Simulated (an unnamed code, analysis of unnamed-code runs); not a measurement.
## AlN (P6_3mc): V_N, q = +1

Wanted: the geometry of V_N at charge +1 in AlN (P6_3mc), and the states that it brings. We take a cell of 96 host atoms with 1 N taken out.

Program: the unnamed code. Level of theory: plane-wave PAW DFT, LDA; relaxation and single points of a defect supercell at fixed charge in a uniform background. Results are calculated unless marked as measured.

## (1) Set-up

The cell holds 95 atoms: 48 Al and 47 N. Cell: a = 10.700 Å, b = 10.700 Å, c = 9.887 Å, α = 90.0°, β = 90.0°, γ = 120.0°. It derives from AlN (space group P6_3mc). Nearest the centre at fractional (0.500, 0.667, 0.439): Al77 at 1.88 Å, Al30 at 1.88 Å, Al76 at 1.88 Å, Al73 at 1.89 Å, N80 at 3.05 Å, N33 at 3.05 Å, N91 at 3.05 Å, N45 at 3.05 Å. The cell carries charge +1.

Known beforehand: the electronic dielectric constant, (4.50, 4.50, 4.73), and the static one, (8.21, 8.21, 9.77), from a response run on this crystal (DFPT, PBEsol) at that run's own cell.

The cell's shortest repeat is 9.9 Å.

## (2) Geometry, LDA

Each atom starts 0.05 Å or so off its site in a random direction: a symmetric start keeps its symmetry, and would miss off-centre moves and Jahn–Teller distortions. Forces are taken at the zone centre alone. The cell holds 1 electron fewer than the neutral one, with a uniform background that keeps it neutral on the whole.

qp1.relax_smeared/input.yaml

```yaml
crystal:
  lattice:
    - [9.26631342, 5.34990855, 0.0]
    - [-9.26631342, 5.34990855, 0.0]
    - [0.0, 0.0, 9.8865429]
  atoms:
    - { symbol: Al, position: [0.0, 0.16666667, 0.24850377] }
    - { symbol: Al, position: [0.16666667, 0.0, 0.24850377] }
    - { symbol: Al, position: [0.33333333, 0.33333333, 0.24850377] }
    - { symbol: Al, position: [0.0, 0.33333333, 0.49850377] }
    - { symbol: Al, position: [0.16666667, 0.16666667, 0.49850377] }
    - { symbol: Al, position: [0.33333333, 0.0, 0.49850377] }
    - { symbol: "N", position: [0.0, 0.33333333, 0.18949623] }
    - { symbol: "N", position: [0.16666667, 0.16666667, 0.18949623] }
    - { symbol: "N", position: [0.33333333, 0.0, 0.18949623] }
    - { symbol: "N", position: [0.0, 0.16666667, 0.43949623] }
    - { symbol: "N", position: [0.16666667, 0.0, 0.43949623] }
    - { symbol: "N", position: [0.33333333, 0.33333333, 0.43949623] }
    - { symbol: Al, position: [0.0, 0.16666667, 0.74850377] }
    - { symbol: Al, position: [0.16666667, 0.0, 0.74850377] }
    - { symbol: Al, position: [0.33333333, 0.33333333, 0.74850377] }
    - { symbol: Al, position: [0.0, 0.33333333, 0.99850377] }
    - { symbol: Al, position: [0.16666667, 0.16666667, 0.99850377] }
    - { symbol: Al, position: [0.33333333, 0.0, 0.99850377] }
    - { symbol: "N", position: [0.0, 0.33333333, 0.68949623] }
    - { symbol: "N", position: [0.16666667, 0.16666667, 0.68949623] }
    - { symbol: "N", position: [0.33333333, 0.0, 0.68949623] }
    - { symbol: "N", position: [0.0, 0.16666667, 0.93949623] }
    - { symbol: "N", position: [0.16666667, 0.0, 0.93949623] }
    - { symbol: "N", position: [0.33333333, 0.33333333, 0.93949623] }
    - { symbol: Al, position: [0.0, 0.66666667, 0.24850377] }
    - { symbol: Al, position: [0.16666667, 0.5, 0.24850377] }
    - { symbol: Al, position: [0.33333333, 0.83333333, 0.24850377] }
    - { symbol: Al, position: [0.0, 0.83333333, 0.49850377] }
    - { symbol: Al, position: [0.16666667, 0.66666667, 0.49850377] }
    - { symbol: Al, position: [0.33333333, 0.5, 0.49850377] }
    - { symbol: "N", position: [0.0, 0.83333333, 0.18949623] }
    - { symbol: "N", position: [0.16666667, 0.66666667, 0.18949623] }
    - { symbol: "N", position: [0.33333333, 0.5, 0.18949623] }
    - { symbol: "N", position: [0.0, 0.66666667, 0.43949623] }
    - { symbol: "N", position: [0.16666667, 0.5, 0.43949623] }
    - { symbol: "N", position: [0.33333333, 0.83333333, 0.43949623] }
    - { symbol: Al, position: [0.0, 0.66666667, 0.74850377] }
    - { symbol: Al, position: [0.16666667, 0.5, 0.74850377] }
    - { symbol: Al, position: [0.33333333, 0.83333333, 0.74850377] }
    - { symbol: Al, position: [0.0, 0.83333333, 0.99850377] }
    - { symbol: Al, position: [0.16666667, 0.66666667, 0.99850377] }
    - { symbol: Al, position: [0.33333333, 0.5, 0.99850377] }
    - { symbol: "N", position: [0.0, 0.83333333, 0.68949623] }
    - { symbol: "N", position: [0.16666667, 0.66666667, 0.68949623] }
    - { symbol: "N", position: [0.33333333, 0.5, 0.68949623] }
    - { symbol: "N", position: [0.0, 0.66666667, 0.93949623] }
    - { symbol: "N", position: [0.16666667, 0.5, 0.93949623] }
    - { symbol: "N", position: [0.33333333, 0.83333333, 0.93949623] }
    - { symbol: Al, position: [0.5, 0.16666667, 0.24850377] }
    - { symbol: Al, position: [0.66666667, 0.0, 0.24850377] }
    - { symbol: Al, position: [0.83333333, 0.33333333, 0.24850377] }
    - { symbol: Al, position: [0.5, 0.33333333, 0.49850377] }
    - { symbol: Al, position: [0.66666667, 0.16666667, 0.49850377] }
    - { symbol: Al, position: [0.83333333, 0.0, 0.49850377] }
    - { symbol: "N", position: [0.5, 0.33333333, 0.18949623] }
    - { symbol: "N", position: [0.66666667, 0.16666667, 0.18949623] }
    - { symbol: "N", position: [0.83333333, 0.0, 0.18949623] }
    - { symbol: "N", position: [0.5, 0.16666667, 0.43949623] }
    - { symbol: "N", position: [0.66666667, 0.0, 0.43949623] }
    - { symbol: "N", position: [0.83333333, 0.33333333, 0.43949623] }
    - { symbol: Al, position: [0.5, 0.16666667, 0.74850377] }
    - { symbol: Al, position: [0.66666667, 0.0, 0.74850377] }
    - { symbol: Al, position: [0.83333333, 0.33333333, 0.74850377] }
    - { symbol: Al, position: [0.5, 0.33333333, 0.99850377] }
    - { symbol: Al, position: [0.66666667, 0.16666667, 0.99850377] }
    - { symbol: Al, position: [0.83333333, 0.0, 0.99850377] }
    - { symbol: "N", position: [0.5, 0.33333333, 0.68949623] }
    - { symbol: "N", position: [0.66666667, 0.16666667, 0.68949623] }
    - { symbol: "N", position: [0.83333333, 0.0, 0.68949623] }
    - { symbol: "N", position: [0.5, 0.16666667, 0.93949623] }
    - { symbol: "N", position: [0.66666667, 0.0, 0.93949623] }
    - { symbol: "N", position: [0.83333333, 0.33333333, 0.93949623] }
    - { symbol: Al, position: [0.5, 0.66666667, 0.24850377] }
    - { symbol: Al, position: [0.66666667, 0.5, 0.24850377] }
    - { symbol: Al, position: [0.83333333, 0.83333333, 0.24850377] }
    - { symbol: Al, position: [0.5, 0.83333333, 0.49850377] }
    - { symbol: Al, position: [0.66666667, 0.66666667, 0.49850377] }
    - { symbol: Al, position: [0.83333333, 0.5, 0.49850377] }
    - { symbol: "N", position: [0.5, 0.83333333, 0.18949623] }
    - { symbol: "N", position: [0.66666667, 0.66666667, 0.18949623] }
    - { symbol: "N", position: [0.83333333, 0.5, 0.18949623] }
    - { symbol: "N", position: [0.66666667, 0.5, 0.43949623] }
    - { symbol: "N", position: [0.83333333, 0.83333333, 0.43949623] }
    - { symbol: Al, position: [0.5, 0.66666667, 0.74850377] }
    - { symbol: Al, position: [0.66666667, 0.5, 0.74850377] }
    - { symbol: Al, position: [0.83333333, 0.83333333, 0.74850377] }
    - { symbol: Al, position: [0.5, 0.83333333, 0.99850377] }
    - { symbol: Al, position: [0.66666667, 0.66666667, 0.99850377] }
    - { symbol: Al, position: [0.83333333, 0.5, 0.99850377] }
    - { symbol: "N", position: [0.5, 0.83333333, 0.68949623] }
    - { symbol: "N", position: [0.66666667, 0.66666667, 0.68949623] }
    - { symbol: "N", position: [0.83333333, 0.5, 0.68949623] }
    - { symbol: "N", position: [0.5, 0.66666667, 0.93949623] }
    - { symbol: "N", position: [0.66666667, 0.5, 0.93949623] }
    - { symbol: "N", position: [0.83333333, 0.83333333, 0.93949623] }
  host:
    repeats: [2, 2, 2]
    atoms:
      - { symbol: Al, position: [0.0, 0.33333333, 0.49700755] }
      - { symbol: Al, position: [0.33333333, 0.0, 0.49700755] }
      # ... 10 more atoms of the perfect host
total_charge: 1
basis:
  ecutwfc: 420
  xc_grid: 2
hamiltonian:
  xc: lda
kpoints:
  mp_grid: { grid: [1, 1, 1] }
scf:
  occupations: { method: fermi_dirac, width: 0.01 }
  max_iter: 80
output:
  forces: true
  charged_corrections:
    epsilon: [4.5, 4.5, 4.73]
    static_epsilon: [8.21, 8.21, 9.77]
    defect_position: [0.5, 0.666667, 0.439496]
relax:
  f_tol: 0.01
  max_steps: 80
  random_displacement: { amplitude: 0.05, seed: 4987 }
checkpoint:
  write: "../qp1.relax_smeared.run"
  compress: false
  write_wavefunctions: true
  write_every: 100000
```

Launch:

```sh
> dft run input.yaml --threads 4 --pin off --max-ram 14131MiB --backend cpu --events-out ev --progress --plain --runs-dir out
```

Numbers of over 12 decimals in the logs are rounded to 6 here.

The log of the run:

```text
[... repeated set-up lines and file paths are left out, and long positions are rounded to six places ...]
Engine: dft, aarch64-unknown-linux-gnu
Pseudopotentials: kind: paw
Pseudopotential: Al, paw, valence charge 3, recommended cutoff 420 eV (normal), Al.paw
Pseudopotential: N, paw, valence charge 5, recommended cutoff 420 eV (normal), N.paw
Functional definition: SPW92
  exchange = slater_x
  correlation = pw_c
Crystal: 95 atoms, lattice volume = 980.230 Å³
Basis set: ecut = 420 eV, 19239 PW (Γ), exchange–correlation on 144×144×144 points (8 copies of the dense FFT grid, shifted against one another)
Bands: 284, of which v1, the nominal top of the filled ones, is band 189 counted from 1 (188 counted from 0)
Symmetry: 1 space group operations
k-points: 1
Non-local potential: Al, projectors of the file, l = 0: 2, l = 1: 2, l = 2: 1
Non-local potential: N, projectors of the file, l = 0: 2, l = 1: 2, l = 2: 1
PAW form: soft (Blöchl's): semilocal exchange-correlation on the pseudo side does not see the compensation charge
PAW frozen core: Al, regenerated for the run's functional, and the local potential with it (the file was generated under x = pbe(κ = 0.804, μ = 0.219515), c = pbe(β = 0.066725))
PAW frozen core: N, regenerated for the run's functional, and the local potential with it (the file was generated under x = pbe(κ = 0.804, μ = 0.219515), c = pbe(β = 0.066725))
PAW one-centre angular grid: Al, 110 points (default); XC on 64 Gauss nodes
PAW one-centre angular grid: N, 110 points (default); XC on 64 Gauss nodes
Initial density: superposition of atomic densities (neutral atoms scaled as one to the charged cell's electrons: chi_scale 0, normalization atom), corrected by the library's trained network
Initial wavefunctions: pseudopotential atomic-orbital guess
Functional: x = slater, c = lda
SCF iter   1: F=—  HF=-42340.923547 eV  |F-HF|=—  |Δ(HF+E_count)|=         —  Δρ=6.58e-3  dr2=7.67e-1  ethr=1.77e-3  ⟨swp⟩=6.0  Hψ=1303  notcnv=0  defer=39
preconditioner: auto → Resta (q_TF=auto, 2.328 Å⁻¹)  ε∞=4.2  [insulator: Δε(μ)=3.796 eV  Ē_g=12.926 eV  σ=0.010 eV  W_gap=1.00  n_scr=198 (ndim 8)  ℏωp=23.1 eV  f_vac=0.000  D(μ)=0.00/eV (n_scr^D=0)  ε∞_Penn≈4.2]
SCF iter   2: F=—  HF=-42340.710864 eV  |F-HF|=—  |Δ(HF+E_count)|=   2.13e-1  Δρ=3.19e-3  dr2=1.65e-1  ethr=2.03e-4  ⟨swp⟩=3.0  Hψ=469  notcnv=0  defer=89
SCF iter   3: F=—  HF=-42340.652925 eV  |F-HF|=—  |Δ(HF+E_count)|=   5.79e-2  Δρ=1.09e-3  dr2=1.78e-2  ethr=4.37e-5  ⟨swp⟩=3.0  Hψ=341  notcnv=0  defer=91
SCF iter   4: F=—  HF=-42340.646302 eV  |F-HF|=—  |Δ(HF+E_count)|=   6.62e-3  Δρ=2.94e-4  dr2=9.00e-4  ethr=4.72e-6  ⟨swp⟩=2.0  Hψ=339  notcnv=0  defer=91
SCF iter   5: F=—  HF=-42340.647000 eV  |F-HF|=—  |Δ(HF+E_count)|=   6.97e-4  Δρ=1.35e-4  dr2=1.86e-4  ethr=2.38e-7  ⟨swp⟩=2.0  Hψ=456  notcnv=0  defer=91
SCF iter   6: F=—  HF=-42340.646955 eV  |F-HF|=—  |Δ(HF+E_count)|=   4.50e-5  Δρ=3.26e-5  dr2=6.81e-6  ethr=4.93e-8  ⟨swp⟩=2.0  Hψ=381  notcnv=0  defer=91
SCF iter   7: F=-42340.646954 eV  HF=-42340.646954 eV  |F-HF|=4.23e-7  |Δ(HF+E_count)|=   8.62e-7  Δρ=7.61e-6  dr2=6.04e-7  ethr=6.61e-10  ⟨swp⟩=3.0  Hψ=666  notcnv=0
SCF 1 converged in 7 iterations: F = -42340.646954 eV  dr2 = 6.04e-7
  greatest PAW one-centre occupation: 0.787 electrons in one spin orbital (limit 2), on the N atom at site 79 (counted from 0), in its partial waves of l = 0
relax step   1: F+E_penalty+E_count = -42340.64695353 eV  Δ(F+E_penalty+E_count) = +0.000e0 eV  max|allowed force component| = 2.053e0 eV/Å  Δτ_max = 0.0000 Å  (7 SCF iters, dr2 threshold 2.50e-6 eV, accepted)
[... the SCF cycles and remarks between the steps are left out from here to the last step ...]
relax step   2: F+E_penalty+E_count = -42342.57173464 eV  Δ(F+E_penalty+E_count) = -1.925e0 eV  max|allowed force component| = 1.124e0 eV/Å  Δτ_max = 0.0939 Å  (6 SCF iters, dr2 threshold 1.00e-4 eV, accepted)
relax step   3: F+E_penalty+E_count = -42343.41423598 eV  Δ(F+E_penalty+E_count) = -8.425e-1 eV  max|allowed force component| = 6.681e-2 eV/Å  Δτ_max = 0.0437 Å  (6 SCF iters, dr2 threshold 7.89e-5 eV, accepted)
relax step   4: F+E_penalty+E_count = -42343.41545106 eV  Δ(F+E_penalty+E_count) = -1.215e-3 eV  max|allowed force component| = 7.541e-3 eV/Å  Δτ_max = 0.0074 Å  (5 SCF iters, dr2 threshold 2.79e-7 eV, accepted)
iter 1 solved again at ethr=2.53e-11 eV; its pass at ethr=3.10e-3 eV (dr2=9.57e-8 eV) is discarded
SCF iter   1: F=—  HF=-42343.415451 eV  |F-HF|=—  |Δ(HF+E_count)|=         —  Δρ=3.14e-6  dr2=9.62e-8  ethr=2.53e-11  ⟨swp⟩=1.0  Hψ=790  notcnv=0  defer=91
SCF iter   2: F=-42343.415451 eV  HF=-42343.415451 eV  |F-HF|=3.59e-9  |Δ(HF+E_count)|=   1.93e-8  Δρ=1.05e-6  dr2=1.16e-8  ethr=2.53e-11  ⟨swp⟩=3.0  Hψ=666  notcnv=0
SCF 5 converged in 2 iterations: F = -42343.415451 eV  dr2 = 1.16e-8
relax step   5: F+E_penalty+E_count = -42343.41545110 eV  Δ(F+E_penalty+E_count) = -4.732e-8 eV  max|allowed force component| = 7.533e-3 eV/Å  Δτ_max = 0.0000 Å  (2 SCF iters, accepted)
NSCF: frozen V_eff on 1 k-points
the band table was solved once a step of the walk had ended and its energy, with any forces and stress, was formed, with the checks that follow a solve (1403 applications of the Hamiltonian). They found nothing against the state; [...]
SCF converged after 2 iterations
Free energy (F): -42343.415451 eV
Harris-Foulkes:  -42343.415451 eV  (|F-HF|=3.59e-9)
Internal energy: -42343.415451 eV  (E = F + TS)
E sigma→0 (E₀):  -42343.415451 eV
Fermi energy:    9.156122 eV
--- Per-component energies (eV) ---
  E_band       = 675.636440
  E_kinetic    = 7515.633410
  E_local      = -10737.359748  (includes V_loc(G=0)·N_el)
  E_nonlocal   = 2716.476885
  E_hartree    = 3716.642525
  E_xc         = -4767.209786
  E_vxc        = -5085.416671  (∫ρ·V_xc dr)
  E_paw        = -26860.958379  (= ΣΔE_a)
  E_vpaw       = -1166.986679  (= ΣTr[D̂ρ^β])
  E_aug_tail   = 0.004273  (compensation charges beyond the density's cutoff)
  E_ewald      = -13933.081096
  E_core_change = 6.436463  (= ΣΔE_core)
  E_smearing   = -0.000000  (= −TS)
  E_closure    = 0.000000  (closes the sum)
  E_deformation_potential = 17.455599  (in the stress; not in F)
  Σ components = -42343.415451   (vs F -42343.415451, Δ=0.00e0)
--- Forces (eV/Å), atoms counted from 1 ---
  atom   1  Al    -0.00023583     0.00087501    -0.00154828
  atom   2  Al    -0.00081229    -0.00019684    -0.00159736
  [... 27 atoms left out ...]
  atom  30  Al    -0.00001715    -0.00175001    -0.00250548
  [... 2 atoms left out ...]
  atom  33  N     -0.00016702     0.00281875     0.00375809
  [... 11 atoms left out ...]
  atom  45  N     -0.00113040     0.00146188     0.00087867
  [... 27 atoms left out ...]
  atom  73  Al    -0.00210674    -0.00113846    -0.00753273
  [... 2 atoms left out ...]
  atom  76  Al    -0.00528954     0.00001311     0.00392524
  atom  77  Al     0.00390802    -0.00134504     0.00169097
  [... 1 atom left out ...]
  atom  79  N      0.00245696     0.00001956     0.00361658
  atom  80  N     -0.00137977     0.00055835     0.00512385
  [... 9 atoms left out ...]
  atom  90  N      0.00174474    -0.00108976    -0.00501395
  atom  91  N     -0.00276504     0.00014154    -0.00315773
  [... 4 atoms left out ...]
  max |Σ_I F_I| component: 3.30e-5 eV/Å
--- Charged-cell corrections in eV (Makov–Payne, q = +1.000 e, ε = [8.210, 8.210, 9.770]) ---
  F (periodic)     = -42343.415451  (uncorrected; the corrections below are reported, never added to it)
  E_corr1          = +0.237661  (monopole, q²α_M/2ε̄L, of the cell on which ε is isotropic)
  F Makov-Payne    = -42343.177790  (F + E_corr1; no measured alignment; for a localised charge, not one spread in a band: unchecked)
  no potential alignment in this run, which stands beside a crystal: run the host's input off dft write-host-input, and read the two finished runs by dft place-levels (neither reads a slab, a wire or a sheet, whose cell leaves a vacuum)
--- Band table (eV) ---
  k-point 0: bands = ["-8.0974", "-7.2087", "-7.1830", "-7.1492", [... 276 left out ...] "17.3321", "17.3726", "17.4651", "17.6627"]
--- Relaxed structure (5 steps of the walk, 5 accepted, 0 SCFs on fresh bases) ---
  F+E_penalty+E_count = -42343.41545110 eV   max|allowed force component| = 7.533e-3 eV/Å
  atoms:
    - { symbol: Al, position: [-0.000141, 0.166899, 0.248442] }
    - { symbol: Al, position: [0.166262, -4.20564212909591e-5, 0.248249] }
    [... 27 atoms left out ...]
    - { symbol: Al, position: [0.329057, 0.496103, 0.500006] }
    [... 2 atoms left out ...]
    - { symbol: N, position: [0.332989, 0.500028, 0.191584] }
    [... 11 atoms left out ...]
    - { symbol: N, position: [0.334041, 0.501073, 0.688965] }
    [... 27 atoms left out ...]
    - { symbol: Al, position: [0.499590, 0.666618, 0.240599] }
    [... 2 atoms left out ...]
    - { symbol: Al, position: [0.499609, 0.837115, 0.499959] }
    - { symbol: Al, position: [0.670118, 0.666660, 0.499983] }
    [... 1 atom left out ...]
    - { symbol: N, position: [0.499586, 0.833217, 0.191600] }
    - { symbol: N, position: [0.666178, 0.666623, 0.191584] }
    [... 9 atoms left out ...]
    - { symbol: N, position: [0.499601, 0.832190, 0.688971] }
    - { symbol: N, position: [0.665163, 0.666631, 0.688974] }
    [... 4 atoms left out ...]
```

It took 48 s on 4 threads of Arm Neoverse N1, shared host; peak memory 1.1 GiB; 3 min of CPU time.

Step by step:

```
step  energy less that of the first step (eV)  largest force component (eV/Å)
   1                                   0.0000                          2.0534
   2                                  -1.9248                          1.1239
   3                                  -2.7673                          0.0668
   4                                  -2.7685                          0.0075
   5                                  -2.7685                          0.0075
```

The atoms that moved most (Å, from the sites as typed, ahead of the random displacement, the mean shift of all atoms taken out):

```
atom      dx      dy      dz  length
Al73   0.000   0.000  -0.081   0.081
Al30   0.000  -0.041   0.012   0.043
Al77   0.035   0.021   0.012   0.043
Al76  -0.035   0.020   0.012   0.042
 N79   0.001   0.000   0.018   0.018
 N80  -0.001  -0.001   0.018   0.018
 N33   0.000   0.001   0.018   0.018
Al84   0.000   0.000   0.017   0.017
```

The largest force component ends at 0.0075 eV/Å, within the tolerance of 0.01 eV/Å. The energy fell by 2.77 eV, counted from the randomly displaced start.

The atoms nearest to the centre after the run:

```
atom  distance (Å)
Al77         1.916
Al76         1.921
Al30         1.922
Al73         1.966
 N80         3.028
 N79         3.032
 N33         3.032
 N91         3.034
 N90         3.038
 N45         3.038
 N83         3.074
 N82         3.074
Al84         3.075
 N59         3.078
 N12         3.078
 N36         3.081
```

(Part 1 of 2 ends here.)

[Logs are printed without paths, hosts, clocks, repeated set-up lines and the standing remarks that a program may print on its own settings, such as how far it seeks lower states.]

[Hosts, paths, dates, database ids (printed as entryN), source tags and the programs' standing remarks are cut or masked in the printed files.]

[A defect's name tells the site on which it was built; relaxed atoms can leave that site.]

[For some hosts the program warned that the k-mesh of the response run may be too coarse for force constants and the static dielectric constant; such warnings are not shown here.]
